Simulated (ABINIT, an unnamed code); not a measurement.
# Do two plane-wave codes agree on La2O3 (P-3m1)?, part 2 of 3

At matched settings, how closely do two programs agree for La2O3 (P-3m1)?

ABINIT 10.8.3 and the unnamed code; PBE and many-body steps on it, plane waves. Known limits of the many-body steps: not at the basis limit; f levels unsure; no spin-orbit coupling; coarse k mesh.

So far. Step 3 (Screening, 3×3×2 mesh, 186 bands, screening to 176.9 eV): Local fields lower ε∞ by 8 %. On a Γ-centred mesh this coarse the value itself is usually too large, while a short band sum pulls it down. Step 4 (ABINIT, norm-conserving, Godby-Needs plasmon pole): The gap on the mesh goes from 3.94 eV to 5.08 eV, a correction of +1.14 eV.

### Step 6. ABINIT, norm-conserving, contour deformation

This step: G0W0 on PBE, plane waves, norm-conserving pseudopotentials.

run.abi reads:

```
acell 3*1.0 Angstrom
rprim 
  3.930777878010 -0.000000000002 0.000000000000
  -1.965388939003 3.404153498992 0.000000000000
  0.000000000000 0.000000000000 6.111953520000
ntypat 2
znucl 57 8
natom 5
typat 1 1 2 2 2
xred 
  0.666666666667 0.333333333333 0.753764320000
  0.333333333333 0.666666666667 0.246235680000
  0.666666666667 0.333333333333 0.354109350000
  0.333333333333 0.666666666667 0.645890650000
  -0.000000000000 -0.000000000000 0.000000000000
pp_dirpath "pseudos"
pseudos "La.upf, O.upf"
ecut 50
ngkpt 3 3 2
nshiftk 1
shiftk 0 0 0
kptopt 1
chksymbreak 0
istwfk *1
occopt 1
irdwfk 1
optdriver 4
nband 186
gwcalctyp 2
ecutsigx 50
symsigma 1
nkptgw 3
kptgw 
  0.3333333333 0.0000000000 0.5000000000
  0.3333333333 0.3333333333 0.0000000000
  0.0000000000 0.0000000000 0.0000000000
bdgw 
  19 22
  19 23
  18 23
ecuteps 6.5
irdscr 1
gwmem 01
indata_prefix "in"
outdata_prefix "out"
tmpdata_prefix "tmp"
```

On the command line:

```
> OMP_NUM_THREADS=1 mpirun -n 8 abinit run.abi > log
```

Numbers of over 12 decimals in the logs are rounded to 6 here.

Output:

```text
.Version 10.8.3 of ABINIT. v10.8.2 released Aug 2026.

 Symmetries : space group P-3 m 1 (#164); Bravais hP (primitive hexag.)
[... echo of the input left out ...]
== DATASET  1 ==================================================================
-   mpi_nproc: 8, omp_nthreads: 1 (-1 if OMP is not activated)

--- !DatasetInfo
iteration_state: {dtset: 1, }
dimensions: {natom: 5, nkpt: 6, mband: 186, nsppol: 1, nspinor: 1, nspden: 1, mpw: 9367, }
cutoff_energies: {ecut:  50.0, pawecutdg:  -1.0, }
electrons: {nelect:   4.00000000E+01, charge:   0.00000000E+00, occopt:   1.00000000E+00, tsmear:   1.00000000E-02, }

 SIGMA: Calculation of the GW corrections

 Based on a program developped by R.W. Godby, V. Olevano, G. Onida, and L. Reining.
 Incorporated in ABINIT by V. Olevano, G.-M. Rignanese, and M. Torrent.
.Using double precision arithmetic ; gwpc =  8

[... cell and pseudopotentials left out ...]
--------------------------------------------------------------------------------

 ==== K-mesh for the wavefunctions ====
 Number of points in the irreducible wedge :     6
[... list of points left out ...]
 Together with 12 symmetry operations and time-reversal symmetry
 yields    18 points in the full Brillouin Zone.

 ==== Q-mesh for screening function ====
 Number of points in the irreducible wedge :     6
[... list of points left out ...]
 Together with 12 symmetry operations and time-reversal symmetry
 yields    18 points in the full Brillouin Zone.

 vcoul_init : cutoff-mode = AUXILIARY_FUNCTION
 q-points for optical limit:   1
     1)      0.000010    0.000020    0.000030
 setmesh: FFT mesh size selected  =    45x   45x   75
          total number of points  =       151875

 Number of electrons calculated from density =   40.0000; Expected =   40.0000
[...]
number of plane-waves for wavefunctions          9367
 number of bands                                   186
 number of q-points in IBZ                           6
 number of frequencies                              24
 number of real frequencies                         16
 number of imag frequencies                          8

 matrix elements of self-energy operator (all in [eV])

 Perturbative Calculation

--- !SelfEnergy_ee
iteration_state: {dtset: 1, }
kpoint     : [   0.333,    0.000,    0.500, ]
spin       : 1
KS_gap     :    4.466
QP_gap     :    6.828
Delta_QP_KS:    2.363
data: !SigmaeeData |
     Band     E0 <VxcDFT>   SigX SigC(E0)      Z dSigC/dE  Sig(E)    E-E0       E
       19   5.682 -18.475 -23.105   4.313   0.741  -0.350 -18.710  -0.234   5.448
       19   0.000   0.000   0.000  -0.000   0.000   0.000  -0.000  -0.000  -0.000
       20   5.935 -18.990 -23.520   4.250   0.743  -0.346 -19.198  -0.208   5.727
[...]
--- !SelfEnergy_ee
iteration_state: {dtset: 1, }
kpoint     : [   0.333,    0.333,    0.000, ]
spin       : 1
KS_gap     :    3.982
QP_gap     :    5.193
Delta_QP_KS:    1.211
data: !SigmaeeData |
     Band     E0 <VxcDFT>   SigX SigC(E0)      Z dSigC/dE  Sig(E)    E-E0       E
[...]
--- !SelfEnergy_ee
iteration_state: {dtset: 1, }
kpoint     : [   0.000,    0.000,    0.000, ]
spin       : 1
KS_gap     :    4.412
QP_gap     :    6.504
Delta_QP_KS:    2.092
data: !SigmaeeData |
     Band     E0 <VxcDFT>   SigX SigC(E0)      Z dSigC/dE  Sig(E)    E-E0       E
[...]
23  10.583 -12.686  -4.857  -5.496   0.780  -0.283 -10.867   1.820  12.402
       23   0.000   0.000   0.000  -0.000   0.000   0.000  -0.000  -0.000  -0.000

== END DATASET(S) ==============================================================
================================================================================

 -outvars: echo values of variables after computation  --------
           etotal      0.0000000000E+00
            nband         186
             nkpt           6
          spgroup         164
 [... the other variables as echoed above ...]

 Calculation completed.
```

This step gave:

```
G0W0 gap on the points computed              : 5.125 eV
starting gap on the mesh                     : 3.940 eV
k of the valence top                         : 0.3333, 0, 0.5
k of the conduction bottom                   : 0.3333, 0.3333, 0
Z at the valence top                         : 0.743
Z at the conduction bottom                   : 0.806
least direct G0W0 gap on the computed points : 5.193 eV
```

Against G0W0 in ABINIT (3×3×2 mesh, 186 bands, screening to 176.9 eV, Godby-Needs plasmon pole), the gap moves by +0.041 eV.

### Step 7. The unnamed code, norm-conserving, Godby-Needs plasmon pole

This step: unnamed code; G0W0 on PBE, plane waves, norm-conserving pseudopotentials.

Now the one-shot GW correction: screening in the RPA, then the self-energy of the levels asked for.

input.yaml reads:

```yaml
crystal:
  lattice:
    - [3.930777878, 0.0, 0.0]
    - [-1.965388939, 3.404153499, 0.0]
    - [0.0, 0.0, 6.11195352]
  atoms:
    - { symbol: La, position: [0.6666666667, 0.3333333333, 0.75376432] }
    - { symbol: La, position: [0.3333333333, 0.6666666667, 0.24623568] }
    - { symbol: O, position: [0.6666666667, 0.3333333333, 0.35410935] }
    - { symbol: O, position: [0.3333333333, 0.6666666667, 0.64589065] }
    - { symbol: O, position: [0.0, 0.0, 0.0] }
kpoints:
  mp_grid: { grid: [3, 3, 2] }
hamiltonian:
  xc: pbe
  pseudopotentials: { kind: nc, accuracy: standard }
scf:
  occupations: { method: fixed }
gw:
  n_empty_bands: 166
  ecut_chi: 176.87
  qp_bands: [v2, c2]
  qp_kpoints:
    - [0.3333333333333, 0.0, 0.5]
    - [0.3333333333333, 0.3333333333333, 0.0]
    - [0.0, 0.0, 0.0]
  screening: { model: godby_needs }
  pair_densities: pseudo
  plasmon_pole_fit_frequency: 25.9689
basis:
  ecutwfc: 1360.57
```

On the command line:

```
> dft run input.yaml --threads 8 --pin off --max-ram 14745MiB --backend cpu --events-out ev --progress --plain --runs-dir out
```

Output:

```text
Warning: basis.ecutwfc = 1360.57 eV is below the records' recommended 1496.626244 eV, and the density's cutoff is lower with it unless basis.ecutrho_ratio is high enough to keep the records' density cutoff: compare with a run at a higher cutoff
Engine: dft, x86_64-unknown-linux-gnu
Pseudopotentials: kind: nc
Pseudopotential: La, nc, valence charge 11, recommended cutoff 1496.626244 eV (normal), La.nc.paw (PseudoDojo's, or run here from an input of PseudoDojo's; its table is named by hamiltonian.pseudopotentials.accuracy)
Pseudopotential: O, nc, valence charge 6, recommended cutoff 1142.878222 eV (normal), O.nc.paw (PseudoDojo's, or run here from an input of PseudoDojo's; its table is named by hamiltonian.pseudopotentials.accuracy)
Functional definition: PBE
  parameter kappa = 0.804
  parameter beta = 0.066725
  exchange = pbe_x(kappa = kappa, mu = beta*pi^2/3)
  correlation = pbe_c(beta = beta)
Crystal: 5 atoms, lattice volume = 81.784 Å³
Basis set: ecut = 1360.57 eV, 9367 PW (Γ)
Bands: 25, of which v1, the nominal top of the filled ones, is band 20 counted from 1 (19 counted from 0)
Symmetry: 12 space group operations
Space group: P-3m1 (ITA 164), of the structure as read, at distance tolerance 4.3e-5 Å
k-points: 6 of 18
Non-local potential: La, projectors of the file, l = 0: 2, l = 1: 2, l = 2: 2, l = 3: 2
Non-local potential: O, projectors of the file, l = 0: 2, l = 1: 2, l = 2: 1
Initial density: superposition of atomic densities (chi_scale 0.1, normalization cell, long waves kept (reshape's long-wave potential 0.03 eV rms))
Initial wavefunctions: pseudopotential atomic-orbital guess
Functional: x = pbe(κ = 0.804, μ = 0.219515), c = pbe(β = 0.066725)
SCF iter   1: F=—  HF=-3272.130068 eV  |F-HF|=—  |Δ(HF+E_count)|=         —  Δρ=6.82e-2  dr2=3.98e0  ethr=3.10e-3  ⟨swp⟩=13.5  Hψ=1260  notcnv=0  defer=21
preconditioner: auto → Resta (q_TF=auto, 2.422 Å⁻¹)  ε∞=5.3  [insulator: Δε(μ)=2.809 eV  Ē_g=11.896 eV  n_scr=22 (ndim 8)  ℏωp=24.6 eV  f_vac=0.000  ε∞_Penn≈5.3]
SCF iter   2: F=—  HF=-3271.311728 eV  |F-HF|=—  |Δ(HF+E_count)|=   8.18e-1  Δρ=2.93e-2  dr2=1.01e0  ethr=3.10e-3  ⟨swp⟩=6.2  Hψ=442  notcnv=0  defer=13
SCF iter   3: F=—  HF=-3271.132839 eV  |F-HF|=—  |Δ(HF+E_count)|=   1.79e-1  Δρ=1.57e-2  dr2=2.84e-1  ethr=2.51e-3  ⟨swp⟩=4.5  Hψ=286  notcnv=0  defer=13
SCF iter   4: F=—  HF=-3271.118325 eV  |F-HF|=—  |Δ(HF+E_count)|=   1.45e-2  Δρ=5.45e-3  dr2=2.51e-2  ethr=7.10e-4  ⟨swp⟩=6.0  Hψ=341  notcnv=0  defer=20
SCF iter   5: F=—  HF=-3271.138086 eV  |F-HF|=—  |Δ(HF+E_count)|=   1.98e-2  Δρ=4.67e-3  dr2=1.82e-2  ethr=6.28e-5  ⟨swp⟩=6.2  Hψ=363  notcnv=0  defer=20
SCF iter   6: F=—  HF=-3271.137824 eV  |F-HF|=—  |Δ(HF+E_count)|=   2.62e-4  Δρ=9.57e-4  dr2=8.50e-4  ethr=4.54e-5  ⟨swp⟩=6.2  Hψ=326  notcnv=0  defer=18
SCF iter   7: F=—  HF=-3271.138738 eV  |F-HF|=—  |Δ(HF+E_count)|=   9.15e-4  Δρ=5.95e-4  dr2=3.10e-4  ethr=2.12e-6  ⟨swp⟩=7.0  Hψ=405  notcnv=0  defer=23
SCF iter   8: F=—  HF=-3271.138749 eV  |F-HF|=—  |Δ(HF+E_count)|=   1.07e-5  Δρ=1.19e-4  dr2=1.48e-5  ethr=7.74e-7  ⟨swp⟩=4.5  Hψ=390  notcnv=0  defer=17
SCF iter   9: F=—  HF=-3271.138753 eV  |F-HF|=—  |Δ(HF+E_count)|=   4.51e-6  Δρ=4.74e-5  dr2=2.93e-6  ethr=3.70e-8  ⟨swp⟩=2.7  Hψ=303  notcnv=0  defer=16
SCF iter  10: F=—  HF=-3271.138753 eV  |F-HF|=—  |Δ(HF+E_count)|=   2.22e-7  Δρ=1.12e-5  dr2=1.44e-7  ethr=7.33e-9  ⟨swp⟩=3.8  Hψ=292  notcnv=0  defer=16
SCF iter  11: F=-3271.138753 eV  HF=-3271.138753 eV  |F-HF|=5.91e-11  |Δ(HF+E_count)|=   4.24e-9  Δρ=1.47e-6  dr2=1.44e-9  ethr=2.50e-10  ⟨swp⟩=74.0  Hψ=2857  notcnv=0
the search or the solves at the SCF's close seem to have found levels that the self-consistency loop had missed (the run counts 1). By its estimate they hold under 1e-12 electrons; where the run keeps them, the occupations were computed again with them
SCF 1 converged in 11 iterations: F = -3271.138753 eV  dr2 = 1.44e-9
NSCF: frozen V_eff on 6 k-points
G₀W₀ screening: q 1/6
[... further progress lines ...]
NSCF: frozen V_eff on 1 k-points
NSCF: frozen V_eff on 1 k-points
SCF converged after 11 iterations
Free energy (F): -3271.138753 eV
Harris-Foulkes:  -3271.138753 eV  (|F-HF|=5.91e-11)
Internal energy: -3271.138753 eV  (E = F + TS)
E sigma→0 (E₀):  -3271.138753 eV
Fermi energy:    9.791623 eV
--- Per-component energies (eV) ---
  E_band       = 0.112442
  E_kinetic    = 1375.423225
  E_local      = -1699.424573  (includes V_loc(G=0)·N_el)
  E_nonlocal   = -11.664773
  E_hartree    = 531.192806
  E_xc         = -802.222991
  E_vxc        = -726.606703  (∫ρ·V_xc dr)
  E_ewald      = -2664.442448
  E_smearing   = -0.000000  (= −TS)
  E_closure    = 0.000000  (closes the sum)
  Σ components = -3271.138753   (vs F -3271.138753, Δ=0.00e0)
--- Band table (eV; the first three rows and the last of 6) ---
  k-point 0: bands = [... 16 lower, 8.2135, 9.4844, 9.4844, 9.7464, 14.1614, 14.4404, 14.4404, 15.0213, ... 1 higher]
  k-point 1: bands = [... 16 lower, 8.8604, 9.0845, 9.5796, 9.5796, 14.5257, 14.5591, 14.5591, 14.7876, ... 1 higher]
  k-point 2: bands = [... 16 lower, 8.9223, 9.0556, 9.5213, 9.5944, 13.8829, 14.5359, 14.9047, 15.0307, ... 1 higher]
  k-point 5: bands = [... 16 lower, 9.3044, 9.5877, 9.5877, 9.6349, 14.1164, 14.6899, 14.7449, 14.7449, ... 1 higher]
--- G₀W₀: ω_p = 25.9689 eV, 18 q-points, 166 empty bands' worth ---
  eigenvalues of the whole cell's RPA ε∞ on this k-mesh (on a slab, of 1 + 4πα/V) = 4.5179, 4.5762, 4.5762; static W/v taken at q = 0 is 0.219349
  GN-PPA: 1006486/3451229 pairs with Re ω̃² < 0 across q-mesh
  bands read: the sum over 186 bands ends inside a degenerate multiplet in 1 slot, whose members it reads at an even weight; the widest, k=0: bands 186 to 187 (counted from 1) at 1/2 each
    ik  band        ε_KS         Σx   Σc(E_QP)       V_xc       Z   E_QP_lin       E_QP  E_QP is
     0    19      9.4844   -23.2462     4.5054   -18.3624  0.7650     9.1054     9.1060  root
     0    20      9.7464   -23.7334     4.5187   -18.9208  0.7673     9.4519     9.4524  root
     0    21     14.1614    -3.8875    -6.1092   -11.8202  0.8122    16.0065    15.9849  root
     0    22     14.4404    -4.8569    -6.0973   -12.6861  0.8093    16.1950    16.1724  root
     3    19      9.5380   -23.4323     4.5813   -18.4791  0.7649     9.1657     9.1662  root
     3    20      9.7916   -23.8454     4.5174   -18.9918  0.7661     9.4547     9.4555  root
     3    21     14.2590    -5.5620    -6.1332   -13.7765  0.8013    16.3692    16.3403  root
     3    22     14.6212    -5.1016    -6.3912   -13.6934  0.8002    16.8540    16.8218  root
     4    19      9.0764   -23.0191     4.7570   -17.7247  0.7629     8.5393     8.5390  root
     4    20      9.7522   -24.0230     4.4313   -19.2320  0.7729     9.3918     9.3925  root
     4    21     13.7355    -6.1307    -4.5317   -11.5189  0.8221    14.5958    14.5920  root
     4    22     14.5772    -4.8228    -6.7867   -13.9836  0.7972    16.9936    16.9513  root
```

It took 4.5 s on 8 threads; peak memory 1.7 GiB; 32 s of CPU time.

In the SCF lines HF is the Harris–Foulkes energy and dr2 the Hartree energy of the density residual, in eV; the loop may stop once dr2 is under the threshold and the program's other checks hold. Hψ counts applications of the Hamiltonian.

Numbers from this step:

* G0W0 gap on the points computed: 5.136 eV
* starting gap on the mesh: 3.944 eV
* Z at the valence top: 0.7661
* Z at the conduction bottom: 0.8221
* k of the valence top: 0, 0.3333, -0.5
* k of the conduction bottom: 0.3333, 0.3333, 0
* gap by the linearised equation: 5.141 eV

Against G0W0 in ABINIT (3×3×2 mesh, 186 bands, screening to 176.9 eV, Godby-Needs plasmon pole), the gap moves by +0.052 eV.

[end of part 2 of 3]

[Paths, hosts, dates, memory and timing lines, banners, echoed tables and standing remarks are left out of the program output.]

[Logs are printed without paths, hosts, clocks, repeated set-up lines and the standing remarks that a program may print on its own settings, such as how far it seeks lower states.]

[Runs of the session that timed out or met a known fault of the program may be left out.]

[Hosts, paths, dates, database ids (printed as entryN), source tags and the programs' standing remarks are cut or masked in the printed files.]

[G0W0 gaps are taken among the corrected bands and points alone; a level outside them can change the order at an edge.]

[Where the unnamed code stands beside ABINIT at settings called matched, ABINIT's density can come from a denser mesh and the files from another edition; pairs whose starting gaps differed by over 0.03 eV were left out, so agreement reads better than it is.]
